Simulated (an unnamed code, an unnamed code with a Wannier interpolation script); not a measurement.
An input for the unnamed code (Ge3N4 (Fd-3m)):

```yaml
crystal:
  lattice:
    - [0.0, 4.15455, 4.15455]
    - [4.15455, 0.0, 4.15455]
    - [4.15455, 4.15455, 0.0]
  atoms:
    - { symbol: Ge, position: [0.625, 0.625, 0.625] }
    - { symbol: Ge, position: [0.125, 0.625, 0.625] }
    - { symbol: Ge, position: [0.625, 0.625, 0.125] }
    - { symbol: Ge, position: [0.625, 0.125, 0.625] }
    - { symbol: Ge, position: [0.0, 0.0, 0.0] }
    - { symbol: Ge, position: [0.25, 0.25, 0.25] }
    - { symbol: "N", position: [0.3832, 0.3832, 0.3832] }
    - { symbol: "N", position: [0.3996, 0.8668, 0.8668] }
    - { symbol: "N", position: [0.3832, 0.3832, 0.8504] }
    - { symbol: "N", position: [0.8668, 0.3996, 0.8668] }
    - { symbol: "N", position: [0.8504, 0.3832, 0.3832] }
    - { symbol: "N", position: [0.8668, 0.8668, 0.8668] }
    - { symbol: "N", position: [0.3832, 0.8504, 0.3832] }
    - { symbol: "N", position: [0.8668, 0.8668, 0.3996] }
kpoints:
  mp_grid: { grid: [4, 4, 4] }
hamiltonian:
  xc: lda
scf:
  occupations: { method: fixed }
gw:
  n_empty_bands: 278
  ecut_chi: 90
  qp_bands: [v24, c5]
  screening: { model: godby_needs }
```

```sh
dft run input.yaml --threads 3 --pin off --max-ram 92160MiB --backend cuda --events-out ev --progress --plain --runs-dir out --devices 1 --max-vram 13GiB  # rebuilt from the run's record
```

Q: Estimate wall time and host memory on 1 × NVIDIA H100 80GB HBM3 (shared by 6 runs) with 3 threads of AMD EPYC 7R13 (Zen 3), shared host.

It took 52 s; on shared hardware allow 26 s to 1.7 min. Peak host memory was 1.9 GiB. The sizes that set the cost: 2741 plane waves a state, 8 irreducible k points, 340 bands summed, 283 plane waves in the screening and 7 SCF cycles.

The screening grows as filled bands × empty bands × pairs of k points, times the square of the screening basis for the matrix.

[Paths, hosts, dates, memory and timing lines, banners, echoed tables and standing remarks are left out of the program output.]

[Logs are printed without paths, hosts, clocks, repeated set-up lines and the standing remarks that a program may print on its own settings, such as how far it seeks lower states.]

[Runs of the session that timed out or met a known fault of the program may be left out.]

[Hosts, paths, dates, database ids (printed as entryN), source tags and the programs' standing remarks are cut or masked in the printed files.]
